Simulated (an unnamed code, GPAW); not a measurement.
# How Au3IO (model structure) absorbs and reflects light

Aim: the dielectric function of Au3IO (model structure), and the optical constants that follow from it. The cell was made here by substitution or stacking, whether or not such a phase is known. It was built so: All Ag replaced by Au and S replaced by O in the R3 structure of Ag3SI. The cell is first relaxed with the unnamed code.

Program: GPAW 26.7.0. Level of theory: DFT, PBE, plane-wave PAW (GPAW data sets), scalar-relativistic, RPA, optical limit. Results are calculated unless marked as measured.

Report form: the programs' logs are mostly left out.

### Step 1. Set-up

Symmetry: R3, No. 146, trigonal system. The conventional cell has a = 6.281 Å, b = 6.281 Å, c = 7.693 Å, α = 90.00°, β = 90.00°, γ = 120.00°. Nearest to Au lie 2 O at 2.30 to 2.32 Å and 4 Au at 2.75 to 2.84 Å and 4 I at 2.76 to 3.56 Å. Nearest to I lie 12 Au at 2.76 to 3.56 Å. Nearest to O lie 6 Au at 2.30 to 2.32 Å. All Ag replaced by Au and S replaced by O in the R3 structure of Ag3SI. Farther neighbours and most contacts between anions are not listed.

Coordinates:

```cif
data_structure
_symmetry_space_group_name_H-M 'R3:H'
_symmetry_Int_Tables_number 146
_cell_length_a 6.2812
_cell_length_b 6.2812
_cell_length_c 7.6929
_cell_angle_alpha 90.000
_cell_angle_beta 90.000
_cell_angle_gamma 120.000
_cell_volume 262.85
loop_
_atom_site_label
_atom_site_type_symbol
_atom_site_symmetry_multiplicity
_atom_site_Wyckoff_symbol
_atom_site_fract_x
_atom_site_fract_y
_atom_site_fract_z
_atom_site_occupancy
Au1 Au 9 b 0.41050 0.94900 0.47900 1
I1 I 3 a 0.00000 0.00000 0.50000 1
O1 O 3 a 0.00000 0.00000 0.03190 1
```

### Step 2. Relaxation

Spectra hang on bond lengths, so the cell is first brought to its minimum.

This step: DFT, PBE, plane-wave PAW, default files, scalar-relativistic, relaxation (unnamed code).

input.yaml reads:

```yaml
crystal:
  lattice:
    - [3.1406024687, 1.8132276807, 2.56429118]
    - [-3.1406024687, 1.8132276807, 2.56429118]
    - [0.0, -3.6264553615, 2.56429118]
  atoms:
    - { symbol: Au, position: [0.8895, 0.0175, 0.53] }
    - { symbol: Au, position: [0.0175, 0.53, 0.8895] }
    - { symbol: Au, position: [0.53, 0.8895, 0.0175] }
    - { symbol: I, position: [0.5, 0.5, 0.5] }
    - { symbol: O, position: [0.0319, 0.0319, 0.0319] }
kpoints:
  mp_grid: { grid: [5, 5, 5] }
scf:
  occupations: { method: fermi_dirac, width: 0.05 }
hamiltonian:
  xc: pbe
output:
  forces: true
  stress: true
relax:
  f_tol: 0.02
  max_steps: 50
  cell: {}
```

Run with:

```
dft run input.yaml --threads 1 --pin off --max-ram 4096MiB --backend cpu --events-out ev --progress --plain --runs-dir out
```

Elapsed: 4.1 min, on 1 thread of Arm Neoverse V2, shared host; peak memory 0.4 GiB.

Relaxation path (22 of 32):

```csv
step,energy less that of the first step (eV),largest force component (eV/Å),pressure (GPa),volume (Å³)
1,0.0000,1.8692,20.57,87.62
2,-0.9947,0.5065,0.36,100.30
4,-1.1080,0.3634,0.08,100.06
5,-1.1684,0.2644,0.98,99.76
7,-1.2207,0.1153,-1.78,104.64
8,-1.2394,0.2469,0.08,103.13
10,-1.3363,0.4563,0.44,100.34
11,-1.5658,0.7959,-0.34,99.72
13,-1.8755,0.4293,0.03,98.86
14,-1.6355,1.7210,6.10,95.82
16,-1.9090,0.1970,1.59,99.18
17,-1.9191,0.1425,1.39,99.89
19,-2.1653,0.6450,1.63,107.02
20,-2.4964,0.1749,1.59,111.91
22,-2.5620,0.2510,-0.31,115.88
23,-2.5903,0.1699,0.49,115.84
25,-2.6049,0.0089,0.01,114.93
26*,-2.7472,0.0027,1.76,114.93
28,-2.7902,0.0391,-0.10,119.96
29,-2.7906,0.0113,-0.02,119.84
31,-2.7972,0.0088,0.03,119.62
32*,-2.7969,0.0088,0.03,119.62
```

Relaxation steps marked * repeat the geometry before them on a plane-wave basis chosen anew for their cell, so energy and pressure can jump there. Other such steps can lie between the rows shown. Relaxation steps 14, 21 were tried and not accepted.

The run keeps the 3 symmetry operations that it works with, so distortions that break them were not tested.

```csv
cell as run,before,after,change
a (Å),4.441,4.957,+11.6 %
b (Å),4.441,4.957,+11.6 %
c (Å),4.441,4.957,+11.6 %
α (°),90.00,96.08,+6.8 %
β (°),90.00,96.08,+6.8 %
γ (°),90.00,96.08,+6.8 %
volume (Å³/atom),17.52,23.92,+36.5 %
```

The atoms that moved most (Å, as changes of fractional coordinates times the final cell):

```csv
atom,dx,dy,dz,length
O5,0.000,0.000,1.067,1.067
Au2,0.236,-0.681,-0.593,0.933
Au3,-0.708,0.136,-0.593,0.933
Au1,0.472,0.545,-0.593,0.933
I4,0.000,0.000,0.711,0.711
```

The relaxed structure:

```
Au I O
1.0
     3.68656    2.12844    2.54074
    -3.68656    2.12844    2.54074
     0.00000   -4.25687    2.54074
Au I O
3 1 1
Cartesian
  3.6866 0.2196 3.0584
  -1.6531 -3.3025 3.0584
  -2.0335 3.0829 3.0584
  0.0000 0.0000 4.5222
  0.0000 0.0000 1.3101
```

The relaxation ends with a largest force component of 0.0088 eV/Å and a pressure of 0.03 GPa.

### Step 3. Ground state

The self-consistent density comes first; it also tells whether there is a gap, which decides the occupations and the need for a Drude term.

This step: DFT, PBE, plane-wave PAW (GPAW data sets), scalar-relativistic, ground state (GPAW 26.7.0).

gs.py reads:

```python
from ase import Atoms
from ase.dft.bandgap import bandgap
from gpaw import GPAW, PW, FermiDirac

atoms = Atoms(['Au', 'Au', 'Au', 'I', 'O'],
              cell=[[3.686557802666, 2.128435139736, 2.540744092314],
                    [-3.686557802666, 2.128435139736, 2.540744092314],
                    [0.000000000000, -4.256870279522, 2.540744092272]],
              scaled_positions=[[0.918437055650, 0.918437055650, 0.366848885800],
                                [0.918437055650, 0.366848885800, 0.918437055650],
                                [0.366848885800, 0.918437055650, 0.918437055650],
                                [0.593294274100, 0.593294274100, 0.593294274100],
                                [0.171882728900, 0.171882728900, 0.171882728900]],
              pbc=[True, True, True])
atoms.calc = GPAW(mode=PW(400), xc='PBE', kpts={'size': (5, 5, 5), 'gamma': True},
                  occupations=FermiDirac(0.05), maxiter=150, txt='gs.txt')
print('energy (eV)', atoms.get_potential_energy())
print('Fermi level (eV)', atoms.calc.get_fermi_level())
print('valence electrons', atoms.calc.get_number_of_electrons())
print('gap (eV)', bandgap(atoms.calc, output=None)[0])
print('direct gap (eV)', bandgap(atoms.calc, direct=True, output=None)[0])
atoms.calc.write('gs.gpw')
```

Run with:

```
OMP_NUM_THREADS=1 python gs.py
```

Read-outs, printed or worked out from the files:

| Quantity | Value |
| --- | --- |
| energy | -13.78 eV |
| Fermi energy | 5.239 eV |
| gap on the k-mesh | 1.362 eV |
| direct gap on the mesh | 1.362 eV |
| electrons | 46 |

There is a gap, 1.36 eV on this mesh (points off the mesh can give less), so no carriers' term is needed.

### Step 4. Bands for the response

At the fixed density, many empty bands are solved on the mesh of the response, since the spectrum sums over them.

This step: DFT, PBE, plane-wave PAW (GPAW data sets), scalar-relativistic, bands at fixed density (GPAW 26.7.0).

nscf.py reads:

```python
from ase.dft.bandgap import bandgap
from gpaw import GPAW, FermiDirac

calc = GPAW('gs.gpw').fixed_density(kpts={'size': (6, 6, 6), 'gamma': True}, nbands=69, convergence={'bands': 63},
                                    occupations=FermiDirac(0.001), txt='nscf.txt')
print('gap (eV)', bandgap(calc, output=None)[0])
print('direct gap (eV)', bandgap(calc, direct=True, output=None)[0])
print('top band over the Fermi level (eV)', min(calc.get_eigenvalues(kpt=k)[62] for k in range(len(calc.get_ibz_k_points()))) - calc.get_fermi_level())
calc.write('full.gpw', mode='all')
```

Run with:

```
OMP_NUM_THREADS=1 python nscf.py
```

This step gave:

| Quantity | Value |
| --- | --- |
| gap on the k-mesh | 1.302 eV |

### Step 5. Dielectric function, RPA

Local fields let the induced charge screen the field inside the cell, which as a rule lowers ε, most along directions where the density is uneven.

This step: DFT, PBE, plane-wave PAW (GPAW data sets), scalar-relativistic, RPA, optical limit (GPAW 26.7.0).

df.py reads:

```python
from gpaw.response.df import DielectricFunction

df = DielectricFunction('full.gpw', frequencies={'type': 'nonlinear', 'domega0': 0.03, 'omega2': 8},
                        ecut=30,
                        eta=0.05,
                        nbands=63,
                        txt='df.txt')
for direction in ['x', 'z']:
    df.get_dielectric_function(xc='RPA', direction=direction, filename=f'df_{direction}.csv')
```

Run with:

```
OMP_NUM_THREADS=1 python df.py
```

This step gave:

| Property | Result |
| --- | --- |
| electronic dielectric constant ε∞, mean over x, y and z (by symmetry where fewer were run) | 7.639 |

Some rows of df_x.csv (energy; Re and Im without local fields; Re and Im with them):

```text
0.000000, 8.729856, -0.000000, 7.948174, 0.000000
0.555532, 8.934101, 0.038694, 8.129542, 0.034340
1.143969, 9.786730, 0.123505, 8.883930, 0.108824
1.768324, 12.992884, 1.827230, 11.722333, 1.528645
2.431988, 10.428987, 5.026167, 9.491151, 4.545107
3.138794, 9.153263, 14.727161, 8.584137, 13.078953
3.893091, 5.039140, 12.599035, 4.761543, 11.706249
4.699832, 1.443669, 9.378483, 1.166487, 8.499431
5.564682, -0.004059, 5.674546, -0.106068, 4.903837
6.494155, -1.027595, 4.749262, -0.887426, 4.236703
7.495775, -0.748416, 5.040505, -0.176232, 4.259586
8.578281, -1.002729, 2.444963, -0.723583, 2.137310
9.751884, -0.633817, 1.724321, -0.340987, 1.522923
11.028587, -0.241669, 1.506766, 0.032649, 1.381722
12.422601, -0.163887, 1.474494, 0.115657, 1.347450
13.950874, 0.157032, 1.347536, 0.324620, 1.136045
15.633783, -0.109610, 0.789527, 0.068260, 0.849383
17.496047, 0.201433, 0.797465, 0.442250, 0.721800
19.567954, 0.234195, 0.528191, 0.398668, 0.631529
```

The Im ε has structure finer than the step of the table below, so its rows give means over 0.5 eV, whole bins alone (the curve runs from 0 to 19.9 eV). Peaks (eV: height): E ∥ x 1.95: 4.61, 2.36: 5.44, 3.14: 13.1, 3.89: 11.7, 4.52: 9.70, 6.33: 5.66; E ∥ z 1.95: 3.78, 2.36: 7.86, 2.66: 7.88, 3.22: 13.3, 3.59: 11.4, 4.42: 8.83, 5.03: 6.77.

Sum at mesh points, not converged in k; values under the direct gap are tails of Lorentzian lines. Table of Im ε by photon energy; means over each step:

```csv
photon energy (eV),E ∥ x,E ∥ z
0.5,0.0310,0.0287
1.0,0.0856,0.0780
1.5,0.582,0.536
2.0,3.10,2.50
2.5,4.65,6.37
3.0,8.27,7.43
3.5,9.40,10.1
4.0,9.85,5.11
4.5,8.73,7.23
5.0,7.25,5.26
5.5,5.40,3.22
6.0,4.57,2.95
6.5,4.59,2.89
7.0,3.64,2.26
7.5,3.98,1.88
8.0,3.53,2.02
8.5,2.41,1.76
9.0,2.24,1.74
9.5,1.70,2.00
10.0,1.52,2.10
10.5,1.41,1.69
11.0,1.38,1.56
11.5,1.34,1.53
12.0,1.26,1.51
12.5,1.30,1.67
13.0,1.12,1.49
13.5,1.12,1.43
14.0,1.15,1.34
14.5,1.13,1.29
15.0,1.05,1.29
15.5,0.908,1.12
16.0,0.749,0.924
16.5,0.796,0.997
17.0,0.726,1.04
17.5,0.708,1.11
18.0,0.716,0.977
18.5,0.775,0.849
19.0,0.707,0.902
19.5,0.655,0.747
```

The reflectivity at normal incidence has structure finer than the step of the table below, so its rows give means over 1 eV, whole bins alone (the curve runs from 0 to 19.9 eV). Peaks (eV: height): E ∥ x 3.1: 41.4, 3.9: 40.6, 4.8: 40.1, 5.2: 39.7, 6.4: 36.2, 8.2: 38.4, 9.3: 33.6; E ∥ z 1.8: 28.8, 2.3: 35.6, 3.2: 41.5, 3.6: 42.9, 4.5: 37.4, 5.2: 38.5, 6.5: 25.9.

Sum at mesh points, not converged in k. Reflectivity at normal incidence against photon energy; means over each step:

```csv
photon energy (eV),E ∥ x (%),E ∥ z (%)
1,24.5,22.2
2,29.3,28.6
3,34.1,33.1
4,36.1,32.0
5,37.1,34.4
6,30.9,21.5
7,28.1,19.2
8,33.5,13.0
9,30.0,10.6
10,22.9,14.0
11,16.8,10.7
12,14.6,10.4
13,13.3,11.3
14,11.9,10.9
15,13.3,11.0
16,10.9,8.70
17,8.61,7.91
18,7.04,10.1
19,7.95,9.07
```

The Im ε, E ∥ x has structure finer than the step of the table below, so its rows give means over 0.5 eV, whole bins alone (the curve runs from 0 to 19.9 eV). Peaks (eV: height): without local fields 1.95: 5.19, 2.36: 6.07, 3.14: 14.7, 3.89: 12.6, 4.52: 10.7, 6.28: 6.55; with local fields 1.95: 4.61, 2.36: 5.44, 3.14: 13.1, 3.89: 11.7, 4.52: 9.70, 6.33: 5.66.

Sum at mesh points, not converged in k; values under the direct gap are tails of Lorentzian lines. Table of Im ε, E ∥ x by photon energy; means over each step:

```csv
photon energy (eV),without local fields,with local fields
0.5,0.0350,0.0310
1.0,0.0971,0.0856
1.5,0.680,0.582
2.0,3.52,3.10
2.5,5.21,4.65
3.0,9.29,8.27
3.5,10.3,9.40
4.0,10.7,9.85
4.5,9.72,8.73
5.0,8.20,7.25
5.5,6.14,5.40
6.0,5.37,4.57
6.5,5.24,4.59
7.0,4.27,3.64
7.5,4.81,3.98
8.0,3.97,3.53
8.5,2.73,2.41
9.0,2.44,2.24
9.5,1.83,1.70
10.0,1.66,1.52
10.5,1.59,1.41
11.0,1.53,1.38
11.5,1.45,1.34
12.0,1.42,1.26
12.5,1.40,1.30
13.0,1.20,1.12
13.5,1.26,1.12
14.0,1.35,1.15
14.5,1.23,1.13
15.0,1.07,1.05
15.5,0.906,0.908
16.0,0.799,0.749
16.5,0.822,0.796
17.0,0.734,0.726
17.5,0.743,0.708
18.0,0.695,0.716
18.5,0.678,0.775
19.0,0.628,0.707
19.5,0.541,0.655
```

The loss function −Im 1/ε at q → 0 has structure finer than the step of the table below, so its rows give means over 0.5 eV, whole bins alone (the curve runs from 0 to 19.9 eV). Peaks (eV: height): E ∥ x 12.75: 0.930, 15.73: 1.27, 16.96: 1.17, 19.45: 1.16; E ∥ z 7.61: 0.551, 8.52: 0.539, 10.74: 0.605, 15.83: 0.930, 18.50: 1.01, 19.45: 1.16.

Sum at mesh points, not converged in k; values under the direct gap are tails of Lorentzian lines. The loss function −Im 1/ε at q → 0 by energy loss; means over each step:

```csv
energy loss (eV),E ∥ x,E ∥ z
0.5,4.7e-4,5.5e-4
1.0,0.00113,0.00131
1.5,0.00533,0.00563
2.0,0.0264,0.0250
2.5,0.0380,0.0571
3.0,0.0398,0.0483
3.5,0.0736,0.0915
4.0,0.0905,0.174
4.5,0.109,0.126
5.0,0.138,0.188
5.5,0.185,0.307
6.0,0.217,0.332
6.5,0.219,0.341
7.0,0.273,0.441
7.5,0.250,0.490
8.0,0.260,0.422
8.5,0.367,0.497
9.0,0.411,0.410
9.5,0.523,0.397
10.0,0.642,0.431
10.5,0.705,0.555
11.0,0.724,0.543
11.5,0.743,0.517
12.0,0.768,0.538
12.5,0.764,0.520
13.0,0.858,0.609
13.5,0.826,0.596
14.0,0.814,0.669
14.5,0.843,0.681
15.0,0.933,0.691
15.5,1.08,0.835
16.0,1.17,0.875
16.5,1.06,0.746
17.0,1.14,0.756
17.5,1.05,0.753
18.0,0.980,0.928
18.5,1.01,0.946
19.0,1.10,0.964
19.5,1.13,1.12
```

From ε follow the optical constants at some laser and lamp lines:

```csv
wavelength (nm),n x,k x,R (%) x,1/α x,n z,k z,R (%) z,1/α z
1550,2.89,0.010,23.6,13 µm,2.72,0.009,21.4,13 µm
633,3.19,0.701,29.3,72 nm,2.99,0.610,26.6,83 nm
532,3.42,0.766,32.0,55 nm,3.51,1.111,35.0,38 nm
450,3.23,0.513,28.8,70 nm,2.66,0.784,24.1,46 nm
365,2.98,1.367,32.7,21 nm,2.77,1.728,35.6,17 nm
248,1.91,1.739,33.5,11 nm,1.98,1.518,29.2,13 nm
193,1.39,1.714,35.7,9.0 nm,1.40,1.131,20.4,14 nm
```

Below the direct gap, k and the depth come from the tails of the Lorentzian lines, not from transitions.

Rows near the edge hang on the gap, which this functional as a rule makes too small, and phonon-assisted absorption is left out.

### Step 6. Summary of results

```json
{
 "electronic dielectric constant ε∞, mean over x, y and z (by symmetry where fewer were run) (RPA)": "7.64"
}
```

In words: At this level (PBE, RPA) Au3IO has a mean ε∞ = 7.64 and n = 2.89 at 1550 nm (E ∥ x). The cell grew by 36.5 % in volume. On the mesh the gap is 1.30 eV and the least direct gap 1.36 eV, so on this mesh the band edges lie at different points. Local fields change the static value along x from 8.73 to 7.95 (-9 %). The static values by axis are 7.95 (x), 7.02 (z). Excitons and phonon-assisted transitions are missing; PBE gaps are as a rule too small, which pulls the onset down and ε∞ up. Spin-orbit coupling is left out although heavy atoms are present. The cell grew by 37 % in the relaxation, which can come from the guessed start or, where layers or molecules are weakly bound, from the missing dispersion term; a larger cell lowers ε. In this version of GPAW the matrix elements of the optical limit are incomplete, which can lower ε − 1 by up to a tenth where first-row anions or d states rule, and shift it by more in d metals. The sum runs over mesh points 0.21 Å⁻¹ apart with no interpolation, so peaks are partly noise of the mesh and static values carry its error. Besides steps told in other documents, this task had 1 run with a known fault of program or setting; those not told in a step above aren't shown.

[Machine, clock and banner lines and Python warnings are left out of the logs.]

[Logs are printed without paths, hosts, clocks, repeated set-up lines and the standing remarks that a program may print on its own settings, such as how far it seeks lower states.]

[Hosts, paths, dates, database ids (printed as entryN), source tags and the programs' standing remarks are cut or masked in the printed files.]
